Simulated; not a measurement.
# CeO (Fm-3m): phonon inputs changed

Aim: a phonon run on CeO (Fm-3m) at the usual settings, then tests of other inputs against it.

Method: DFT PBEsol+U, scalar-relativistic, plane waves, PAW.

In doubt: warnings of the run leave room for a lower electronic state, so energies may not be the lowest and differences between runs may mislead.

## (1) Set-up

The structure is cubic, space group Fm-3m (No. 225). The conventional cell has a = 4.957 Å, b = 4.957 Å, c = 4.957 Å, α = 90.00°, β = 90.00°, γ = 90.00°. Ce has 6 O at 2.48 Å nearest. Nearest to O lie 6 Ce at 2.48 Å. Farther neighbours and most contacts between anions are not listed.

## (2) Modes at Γ

The cell comes from relaxations at this level that are not shown. The zone centre comes first: it holds the modes that light can see, as far as symmetry allows. No field response is asked, since the mesh shows no gap.

File input.yaml:

```yaml
crystal:
  lattice:
    - [0.0, 2.4784624275, 2.4784624275]
    - [2.4784624275, 0.0, 2.4784624275]
    - [2.4784624275, 2.4784624275, 0.0]
  atoms:
    - { symbol: Ce, position: [0.0, 0.0, 0.0] }
    - { symbol: O, position: [0.5, 0.5, 0.5] }
kpoints:
  mp_grid: { grid: [12, 12, 12] }
hamiltonian:
  xc: pbesol
  hubbard: { sites: [{ species: Ce, l: f, u_eff: 5.0 }] }
scf:
  occupations: { method: gaussian, width: 0.01 }
  convergence: { dr2_threshold: 1.0e-10 }
output:
  eigenvalues: true
phonons:
  method: dfpt
```

Launch:

```
> dft run input.yaml --threads 8 --pin off --max-ram 14336MiB --backend cpu --events-out ev --progress --plain --runs-dir out
```

Numbers of over 12 decimals in the logs are rounded to 6 here.

Output:

```text
Ce: projections on atomic orbitals take those of the free atom [Kr 4d10] 4f1 5s2 5p6 5d1 6s2, of charge +0.00 (hamiltonian.pseudopotentials.projection_atoms); the dataset's partial waves leave at most 1.4e-5 of an orbital's norm unspanned inside its sphere
O: projections on atomic orbitals take those of the free atom [He] 2s2 2p4, of charge +0.00 (hamiltonian.pseudopotentials.projection_atoms); the dataset's partial waves leave at most 1.9e-8 of an orbital's norm unspanned inside its sphere
band count auto-derived: 19, from the close of a first SCF at 13 (N_el = 18.0; filled up to band 9; 13 by the electrons, moments and atoms)
Engine: dft, x86_64-unknown-linux-gnu
Pseudopotentials: kind: paw
Pseudopotential: Ce, paw, valence charge 12, recommended cutoff 420 eV (normal), Ce.paw
Pseudopotential: O, paw, valence charge 6, recommended cutoff 420 eV (normal), O.paw
Functional definition: PBEsol
  exchange = pbesol_x
  correlation = pbesol_c
Crystal: 2 atoms, lattice volume = 30.449 Å³
Basis set: ecut = 420 eV, 609 PW (Γ), exchange–correlation on 48×48×48 points (8 copies of the dense FFT grid, shifted against one another)
Bands: 13, of which v1, the nominal top of the filled ones, is band 9 counted from 1 (8 counted from 0)
Symmetry: 48 space group operations
k-points: 163 of 1728 (irreducible under 8 space group operations, time reversal used)
Non-local potential: Ce, projectors of the file, l = 0: 3, l = 1: 2, l = 2: 2, l = 3: 3
Non-local potential: O, projectors of the file, l = 0: 2, l = 1: 2, l = 2: 1
PAW form: soft (Blöchl's): semilocal exchange-correlation on the pseudo side does not see the compensation charge
PAW frozen core: Ce, regenerated for the run's functional, and the local potential with it (the file was generated under x = pbe(κ = 0.804, μ = 0.219515), c = pbe(β = 0.066725))
PAW frozen core: O, regenerated for the run's functional, and the local potential with it (the file was generated under x = pbe(κ = 0.804, μ = 0.219515), c = pbe(β = 0.066725))
PAW one-centre angular grid: Ce, 590 points (default); XC on 64 Gauss nodes
PAW one-centre angular grid: O, 110 points (default); XC on 64 Gauss nodes
Initial density: superposition of atomic densities (chi_scale 0.1, normalization cell, long waves kept (reshape's long-wave potential 0.00 eV rms))
Initial wavefunctions: pseudopotential atomic-orbital guess
Functional: x = pbesol(κ = 0.804, μ = 0.123457), c = pbesol(β = 0.046)
SCF iter   1: F=—  HF=-7050.314055 eV  |F-HF|=—  |Δ(HF+E_count)|=         —  Δρ=2.43e-1  dr2=9.03e0  ethr=3.10e-3  ⟨swp⟩=5.3  Hψ=10653  notcnv=0
preconditioner: auto → none  [insulator: Δε(μ)=0.070 eV  Ē_g=14.786 eV  σ=0.010 eV  W_gap=0.90  n_scr=8 (ndim 8)  ℏωp=26.9 eV  f_vac=0.003  D(μ)=1.42/eV (n_scr^D=14)  ε∞_Penn≈4.3]
SCF iter   2: F=—  HF=-7047.323872 eV  |F-HF|=—  |Δ(HF+E_count)|=    2.99e0  Δρ=1.22e-1  dr2=4.62e0  ethr=3.10e-3  ⟨swp⟩=8.8  Hψ=11141  notcnv=0  defer=47
SCF iter   3: F=—  HF=-7047.067337 eV  |F-HF|=—  |Δ(HF+E_count)|=   2.57e-1  Δρ=1.03e-1  dr2=1.97e0  ethr=3.10e-3  ⟨swp⟩=6.3  Hψ=8399  notcnv=0  defer=30
SCF iter   4: F=—  HF=-7046.688815 eV  |F-HF|=—  |Δ(HF+E_count)|=   3.79e-1  Δρ=4.18e-2  dr2=1.39e-1  ethr=3.10e-3  ⟨swp⟩=5.5  Hψ=6625  notcnv=0  defer=28
SCF iter   5: F=—  HF=-7046.709417 eV  |F-HF|=—  |Δ(HF+E_count)|=   2.06e-2  Δρ=2.96e-2  dr2=2.47e-1  ethr=7.74e-4  ⟨swp⟩=6.7  Hψ=7657  notcnv=0  defer=68  recentre
SCF iter   6: F=—  HF=-7046.694626 eV  |F-HF|=—  |Δ(HF+E_count)|=   1.48e-2  Δρ=1.68e-2  dr2=1.69e-2  ethr=7.74e-4  ⟨swp⟩=5.2  Hψ=5809  notcnv=0  defer=13
SCF iter   7: F=—  HF=-7046.731537 eV  |F-HF|=—  |Δ(HF+E_count)|=   3.69e-2  Δρ=1.90e-2  dr2=1.04e-1  ethr=9.40e-5  ⟨swp⟩=5.0  Hψ=5074  notcnv=0  defer=34  recentre
SCF iter   8: F=—  HF=-7046.747312 eV  |F-HF|=—  |Δ(HF+E_count)|=   1.58e-2  Δρ=2.48e-2  dr2=1.78e-1  ethr=9.40e-5  ⟨swp⟩=4.8  Hψ=4215  notcnv=0  defer=66
SCF iter   9: F=—  HF=-7046.849044 eV  |F-HF|=—  |Δ(HF+E_count)|=   1.02e-1  Δρ=5.02e-2  dr2=7.00e-1  ethr=9.40e-5  ⟨swp⟩=5.3  Hψ=4674  notcnv=0  defer=43  recentre
SCF iter  10: F=—  HF=-7046.710160 eV  |F-HF|=—  |Δ(HF+E_count)|=   1.39e-1  Δρ=2.02e-2  dr2=1.16e-1  ethr=9.40e-5  ⟨swp⟩=6.7  Hψ=7279  notcnv=0  defer=74
[...]
iteration 101: the SCF's residuals had fallen too slowly under its mixing. It goes on by minimising its free energy, and can end on another state than longer mixing would; under `scf.algorithm: density_mixing` no SCF does so, but by `scf.convergence.dm_fallback`
[...]
SCF iter 105: F=—  HF=-7046.760664 eV  |F-HF|=—  |Δ(HF+E_count)|=   2.56e-5  Δρ=6.58e-5  dr2=1.59e-6  ethr=1.19e-6  ⟨swp⟩=2.4  Hψ=10319  notcnv=0
SCF iter 106: F=—  HF=-7046.760664 eV  |F-HF|=—  |Δ(HF+E_count)|=   2.15e-7  Δρ=1.48e-5  dr2=4.47e-8  ethr=8.83e-9  ⟨swp⟩=2.2  Hψ=7264  notcnv=0
SCF iter 107: F=—  HF=-7046.760664 eV  |F-HF|=—  |Δ(HF+E_count)|=   1.01e-8  Δρ=2.80e-6  dr2=1.94e-9  ethr=2.48e-10  ⟨swp⟩=1.4  Hψ=5524  notcnv=0
SCF iter 108: F=—  HF=-7046.760664 eV  |F-HF|=—  |Δ(HF+E_count)|=  3.55e-10  Δρ=7.64e-7  dr2=1.44e-10  ethr=1.08e-11  ⟨swp⟩=1.3  Hψ=5639  notcnv=0
SCF iter 109: F=-7046.760664 eV  HF=-7046.760664 eV  |F-HF|=7.28e-12  |Δ(HF+E_count)|=  2.64e-11  Δρ=1.56e-7  dr2=5.55e-12  ethr=1.00e-12  ⟨swp⟩=1.5  Hψ=5319  notcnv=0
SCF iter 110: F=-7046.760664 eV  HF=-7046.760664 eV  |F-HF|=0.00e0  |Δ(HF+E_count)|=  5.46e-12  Δρ=1.55e-7  dr2=5.41e-12  ethr=1.00e-12  ⟨swp⟩=1.4  Hψ=5265  notcnv=0
SCF 1, on 13 bands, converged in 110 iterations: F = -7046.760664 eV; the run's SCF on all bands comes behind
  greatest PAW one-centre occupation: 0.980 electrons in one spin orbital (limit 2), on the Ce atom at site 0 (counted from 0), in its partial waves of l = 0
Bands: 19, of which v1, the nominal top of the filled ones, is band 9 counted from 1 (8 counted from 0)
Initial density: handed on by an earlier stage of this run
iter 1 solved again at ethr=1.75e-8 eV; its pass at ethr=3.10e-3 eV (dr2=3.16e-6 eV) is discarded
SCF iter   1: F=—  HF=-7046.760665 eV  |F-HF|=—  |Δ(HF+E_count)|=         —  Δρ=5.97e-7  dr2=4.61e-11  ethr=1.75e-8  ⟨swp⟩=3.7  Hψ=24724  notcnv=0
eigensolver tolerance schedule: the retry pair's looser diagonalisation over-reported the residual by 68480.05 of it (diagonalisation noise at 0.63 of the residual, at the tolerance the schedule requests for it); recorded, not acted on — ethr = c·dr2/N_el stays at c = 1.0e-1
preconditioner: auto → none  [metal: Δε(μ)=0.000 eV  Ē_g=13.815 eV  σ=0.010 eV  W_gap=0.00  n_scr=8 (ndim 8)  ℏωp=26.9 eV  f_vac=0.006  D(μ)=0.78/eV (n_scr^D=0)]
SCF iter   2: F=—  HF=-7046.760664 eV  |F-HF|=—  |Δ(HF+E_count)|=   4.84e-7  Δρ=1.00e-6  dr2=2.69e-10  ethr=1.00e-12  ⟨swp⟩=9.2  Hψ=15400  notcnv=0
SCF iter   3: F=-7046.760664 eV  HF=-7046.760664 eV  |F-HF|=4.55e-12  |Δ(HF+E_count)|=  4.18e-11  Δρ=2.01e-7  dr2=8.72e-12  ethr=1.00e-12  ⟨swp⟩=4.9  Hψ=12037  notcnv=0
SCF 2 converged in 3 iterations: F = -7046.760664 eV  dr2 = 8.72e-12
DFPT response loops at Γ: preconditioner auto → Kerker (q_TF=auto, 2.499 Å⁻¹) (partly filled bands, converged f_vac=0.006); β = 1.00, the filter's whole step (`scf.mixing.beta` (0.50) is not read by the response loops under this deck's `scf.mixing.preconditioner`; to damp them name `kerker` or `kerker_dos`, under which they read `scf.mixing.beta`, and type it under 1.00, their step now; both keys bind the ground state too); Broyden in place of MSR1
SCF converged after 113 iterations (110 of them on 13 bands)
Free energy (F): -7046.760664 eV
Harris-Foulkes:  -7046.760664 eV  (|F-HF|=4.55e-12)
Internal energy: -7046.760625 eV  (E = F + TS)
E sigma→0 (E₀):  -7046.760645 eV
Entropy (-TS):   -0.000039 eV (-0.020 meV/atom)
Fermi energy:    17.394039 eV
--- Per-component energies (eV) ---
  E_band       = 56.847390
  E_kinetic    = 555.974014
  E_local      = -525.327291  (includes V_loc(G=0)·N_el)
  E_nonlocal   = -1.732286
  E_hartree    = 186.127369
  E_xc         = -299.736257
  E_vxc        = -347.346762  (∫ρ·V_xc dr)
  E_hubbard    = 1.809612  (on-site DFT+U / exact-exchange correction)
  E_vhub       = 1.063417  (the Hubbard potential's part of the band-sum identity)
  E_paw        = -5537.521014  (= ΣΔE_a)
  E_vpaw       = 1.959187  (= ΣTr[D̂ρ^β])
  E_aug_tail   = 0.002445  (compensation charges beyond the density's cutoff)
  E_ewald      = -1426.618802
  E_core_change = 0.261583  (= ΣΔE_core)
  E_smearing   = -0.000039  (= −TS)
  E_closure    = 0.000000  (closes the sum)
  Σ components = -7046.760664   (vs F -7046.760664, Δ=0.00e0)
--- Band table (eV; the first three rows and the last of 163) ---
  k-point 0: bands = [... 5 lower, 12.4353, 12.4353, 12.4353, 16.7459, 17.7296, 17.7296, 17.7296, 18.0919, ... 6 higher]
  k-point 1: bands = [... 5 lower, 12.2356, 12.2939, 12.2939, 16.6237, 17.8500, 17.8500, 17.8685, 18.4547, ... 6 higher]
  k-point 2: bands = [... 5 lower, 11.7499, 11.9389, 11.9389, 16.5000, 18.0810, 18.1639, 18.1639, 19.2349, ... 6 higher]
  k-point 162: bands = [... 5 lower, 11.0791, 12.8437, 12.8437, 17.3940, 17.3940, 17.5598, 19.0204, 19.0204, ... 6 higher]
Occupation matrices written to <dir>
--- Phonons (Γ-DFPT): 2 representative perturbations + reference, on 163 of 1728 k-points (Σ response iterations 20) ---
  k mesh reduced under 8 symmetry operations, with k and −k counted as one. Each operation leaves every solved perturbation unchanged. A smaller set is not considered because the run has a Hubbard term
  ASR residual: 1.540e-4 → 0.000e0 eV/Å²; symmetrization residual: 6.617e-7 eV/Å²
  ASR residual per site (eV/Å²): 1.41e-4 1.54e-4
  Γ frequencies (cm⁻¹): 0.00 0.00 0.00 375.55 375.55 375.55
  non-analytic LO–TO correction: not included (Born effective charges unavailable; polar crystals: no LO–TO splitting at Γ)
```

It took 15 s on 8 threads of Intel Xeon Platinum 8488C (Sapphire Rapids), shared host; peak memory 0.67 GiB.

The column dr2 measures how far the density is from self-consistency, as an energy; F and HF (Harris–Foulkes) agree once it is small.

This run has no spin polarisation, although Ce can carry a moment.

Numbers from this step:

- volume per atom: 15.22 Å³
- gap on the k-mesh: 0 eV
- sum-rule residual before enforcement: 1.54e-4 eV/Å²
- point group: m-3m
- highest optical mode at the zone centre (no LO-TO term): 375.6 cm⁻¹
- lowest optical zone-centre mode: 375.6 cm⁻¹

Without the LO-TO term. Patterns of degenerate modes are one choice out of their space. The modes at Γ (shares of kinetic energy by element, %):

```tsv
mode	frequency (cm⁻¹)	symmetry	Ce %	O %
1	0.0	acoustic	90	10
2	0.0	acoustic	90	10
3	0.0	acoustic	90	10
4	375.6	T1u	10	90
5	375.6	T1u	10	90
6	375.6	T1u	10	90
```

Displacements in mode 4 (375.6 cm⁻¹), the largest set to 1:
```
Ce1  0.00  0.00 -0.11
O2   0.00  0.00  1.00
```

Before it was imposed, the acoustic sum rule was missed by 1.5e-4 eV/Å². Small misses are needed for a sound result but don't prove that mesh and cutoff are converged. The lowest optical mode is real, 376 cm⁻¹.

## (3) Phonons on a q mesh

Stability and thermal properties need the whole zone. Linear response on a 4×4×4 q mesh gives force constants as far as a supercell of that size would.

Changes to input.yaml since step 2:

```diff
@@ -20 +20,8 @@
   method: dfpt
+  qmesh: [4, 4, 4]
+  temperatures: { t_max: 1000, t_step: 50 }
+  qpath:
+    path:
+      - [[0.0, 0.0, 0.0], [0.5, 0.0, 0.5], [0.625, 0.25, 0.625]]
+      - [[0.375, 0.375, 0.75], [0.0, 0.0, 0.0], [0.5, 0.5, 0.5], [0.5, 0.25, 0.75], [0.5, 0.0, 0.5]]
+    npoints: 10
```

Output:

```text
[...]
Crystal: 2 atoms, lattice volume = 30.449 Å³
Basis set: ecut = 420 eV, 609 PW (Γ), exchange–correlation on 48×48×48 points (8 copies of the dense FFT grid, shifted against one another)
Bands: 13, of which v1, the nominal top of the filled ones, is band 9 counted from 1 (8 counted from 0)
Symmetry: 48 space group operations
k-points: 163 of 1728 (irreducible under 8 space group operations, time reversal used)
[...]
SCF iter   1: F=—  HF=-7050.314055 eV  |F-HF|=—  |Δ(HF+E_count)|=         —  Δρ=2.43e-1  dr2=9.03e0  ethr=3.10e-3  ⟨swp⟩=5.3  Hψ=10653  notcnv=0
[...]
SCF iter 110: F=-7046.760664 eV  HF=-7046.760664 eV  |F-HF|=0.00e0  |Δ(HF+E_count)|=  5.46e-12  Δρ=1.55e-7  dr2=5.41e-12  ethr=1.00e-12  ⟨swp⟩=1.4  Hψ=5265  notcnv=0
SCF 1, on 13 bands, converged in 110 iterations: F = -7046.760664 eV; the run's SCF on all bands comes behind
[...]
Bands: 19, of which v1, the nominal top of the filled ones, is band 9 counted from 1 (8 counted from 0)
[...]
SCF iter   3: F=-7046.760664 eV  HF=-7046.760664 eV  |F-HF|=4.55e-12  |Δ(HF+E_count)|=  4.18e-11  Δρ=2.01e-7  dr2=8.72e-12  ethr=1.00e-12  ⟨swp⟩=4.9  Hψ=12037  notcnv=0
SCF 2 converged in 3 iterations: F = -7046.760664 eV  dr2 = 8.72e-12
k-points: 72 of 1728
[...]
SCF iter   3: F=-7046.760664 eV  HF=-7046.760664 eV  |F-HF|=1.18e-11  |Δ(HF+E_count)|=  8.28e-10  Δρ=3.42e-7  dr2=1.83e-11  ethr=1.00e-12  ⟨swp⟩=1.4  Hψ=2590  notcnv=0
SCF 3, on 13 bands, converged in 3 iterations: F = -7046.760664 eV; the run's SCF on all bands comes behind
[...]
SCF iter   3: F=-7046.760664 eV  HF=-7046.760664 eV  |F-HF|=1.27e-11  |Δ(HF+E_count)|=  2.46e-11  Δρ=3.72e-7  dr2=2.18e-11  ethr=1.00e-12  ⟨swp⟩=1.0  Hψ=3025  notcnv=0
SCF 4 converged in 3 iterations: F = -7046.760664 eV  dr2 = 2.18e-11
[...]
SCF iter   2: F=-7046.760625 eV  HF=-7046.760625 eV  |F-HF|=2.27e-11  |Δ(HF+E_count)|=   2.99e-9  Δρ=3.39e-7  dr2=2.63e-11  ethr=1.00e-12  ⟨swp⟩=8.3  Hψ=11311  notcnv=0
WARN: a fill by count may have filled part of one level: at k-index 162 the highest filled band, 17.394040 eV, and the lowest empty band, 17.394040 eV, stand 4.619e-14 eV apart, within the solve's uncertainty, 1.000e-5 eV. If they are one level, whatever splits it, however little, can move the result. A smearing (`scf.occupations.method` with a `width`) well over the split that the run's distortions make, where the d [...]
SCF 5 converged in 2 iterations: F = -7046.760625 eV  dr2 = 2.63e-11
NSCF: frozen V_eff on 163 k-points
[...]
DFPT response loops at q = (0, 0, 0.25) (fractional): preconditioner auto → Kerker (q_TF=auto, 2.499 Å⁻¹) (partly filled bands, converged f_vac=0.006); β = 1.00, the filter's whole step (`scf.mixing.beta` (0.50) is not read by the response loops under this deck's `scf.mixing.preconditioner`; to damp them name `kerker` or `kerker_dos`, under which they read `scf.mixing.beta`, and type it under 1.00, their step now; both keys bind the ground state too); Anderson in place of MSR1; while a model of the screening serves, it and β = 1 on shorter waves in the place of filter and β
[...]
SCF converged after 113 iterations (110 of them on 13 bands)
Free energy (F): -7046.760664 eV
[...]
Internal energy: -7046.760625 eV  (E = F + TS)
E sigma→0 (E₀):  -7046.760645 eV
Entropy (-TS):   -0.000039 eV (-0.020 meV/atom)
Fermi energy:    17.394039 eV
[...]
--- Band table (eV; the first three rows and the last of 163) ---
  k-point 0: bands = [... 5 lower, 12.4353, 12.4353, 12.4353, 16.7459, 17.7296, 17.7296, 17.7296, 18.0919, ... 6 higher]
  k-point 1: bands = [... 5 lower, 12.2356, 12.2939, 12.2939, 16.6237, 17.8500, 17.8500, 17.8685, 18.4547, ... 6 higher]
  k-point 2: bands = [... 5 lower, 11.7499, 11.9389, 11.9389, 16.5000, 18.0810, 18.1639, 18.1639, 19.2349, ... 6 higher]
  k-point 162: bands = [... 5 lower, 11.0791, 12.8437, 12.8437, 17.3940, 17.3940, 17.5598, 19.0204, 19.0204, ... 6 higher]
Occupation matrices written to <dir>
[...]
ASR residual: 1.540e-4 → 0.000e0 eV/Å²; symmetrization residual: 6.617e-7 eV/Å²
  ASR residual per site (eV/Å²): 1.41e-4 1.54e-4
  Γ frequencies (cm⁻¹): 0.00 0.00 0.00 375.55 375.55 375.55
--- Phonons (arbitrary-q DFPT): 8 irreducible q on the 4×4×4 mesh ---
  q = [0.0000, 0.0000, 0.0000] (star 1, of the zone-centre solve; hermiticity 1.78e-7, symmetrization 1.66e-13): -0.00 0.00 0.00 375.55 375.55 375.55
  q = [0.0000, 0.0000, 0.2500] (star 8, 2 solved perturbations in 936 linear systems a pass and spin channel, the states on 364 of 1728 k-point pairs; hermiticity 3.41e-10, symmetrization 3.07e-13): 95.00 95.00 132.89 369.82 384.59 384.59
[...]
sum rule: each row above includes the acoustic sum rule's correction from the zone centre's row sums; it moved no ω² by more than (1.62 cm⁻¹)²
  mesh force constants: q→R imaginary residual 3.43e-18; ASR residual 1.540e-4 → 0.000e0 eV/Å²; symmetrization residual 8.882e-15 eV/Å²
  interpolated dispersion: 62 rows × 6 modes
  density of states and harmonic sums: on the 24×24×24 q-mesh, interpolated from the force constants of a 4×4×4 supercell (no non-analytic term)
  largest difference from the sums on the solved wave vectors: F 1.17e-2 eV, S 1.57e-5 and C_V 4.02e-6 eV/K
  zero-point energy: 0.091731 eV/cell   skipped modes (ω ≤ 0): 3   left out of the sums: 3.62e-5 of the cell's modes: C_V's classical limit lies that fraction below 3 k_B per atom; for a crystal, a wire or a layer, F and S can be off by more, and a phonons.interpolated_qmesh denser along its periods is the remedy for the sampling
```

It took 2.7 min on 8 threads; peak memory 3.9 GiB; 13 min of CPU time.

This step gave:

```
lowest frequency on the path                               : 0 cm⁻¹
highest frequency on the path or at a solved wavevector    : 410 cm⁻¹
mean frequency                                             : 246.6 cm⁻¹
Debye temperature (second moment)                          : 510 K
logarithmic mean frequency                                 : 213.9 cm⁻¹
lowest mode on the q mesh (acoustic modes at Γ apart)      : 80.46 cm⁻¹
zero-point energy per atom                                 : 45.87 meV
heat capacity at 300 K                                     : 21.79 J/(mol atoms K)
vibrational entropy at 300 K                               : 25.98 J/(mol atoms K)
edges of the widest gap between branches, on path and mesh : 184.4, 311.7 cm⁻¹
```

Frequencies (cm⁻¹) solved at each irreducible wavevector; negative means imaginary. Frequencies by wavevector, by row:

```tsv
q in reciprocal lattice units	star	mode 1	mode 2	mode 3	mode 4	mode 5	mode 6
0 0 0	1	0	0	0	375.6	375.6	375.6
0 0 0.25	8	95	95	132.9	369.8	384.6	384.6
0 0 -0.5	4	131.3	131.3	184.4	340.9	389.7	389.7
0 0.25 0.25	6	91.2	91.2	142.3	355.8	355.8	407.1
0 0.25 -0.5	24	128.7	132.7	159	344.9	370.3	373.2
0 0.25 -0.25	12	105.2	126.3	158.8	323	359.6	399.6
0 -0.5 -0.5	3	80.5	134.3	134.3	311.7	356.9	356.9
0.25 -0.5 -0.25	6	134.2	134.2	148.1	330.8	330.8	393.8
```

Symmetry leaves 8 wavevectors to solve. The lowest mode among them, the acoustic zeros apart, lies at q = (0, -0.5, -0.5) and is real, 80.5 cm⁻¹.

(Continued in part 2 of 2.)

[Logs are printed without paths, hosts, clocks, repeated set-up lines and the standing remarks that a program may print on its own settings, such as how far it seeks lower states.]

[Hosts, paths, dates, database ids (printed as entryN), source tags and the programs' standing remarks are cut or masked in the printed files.]
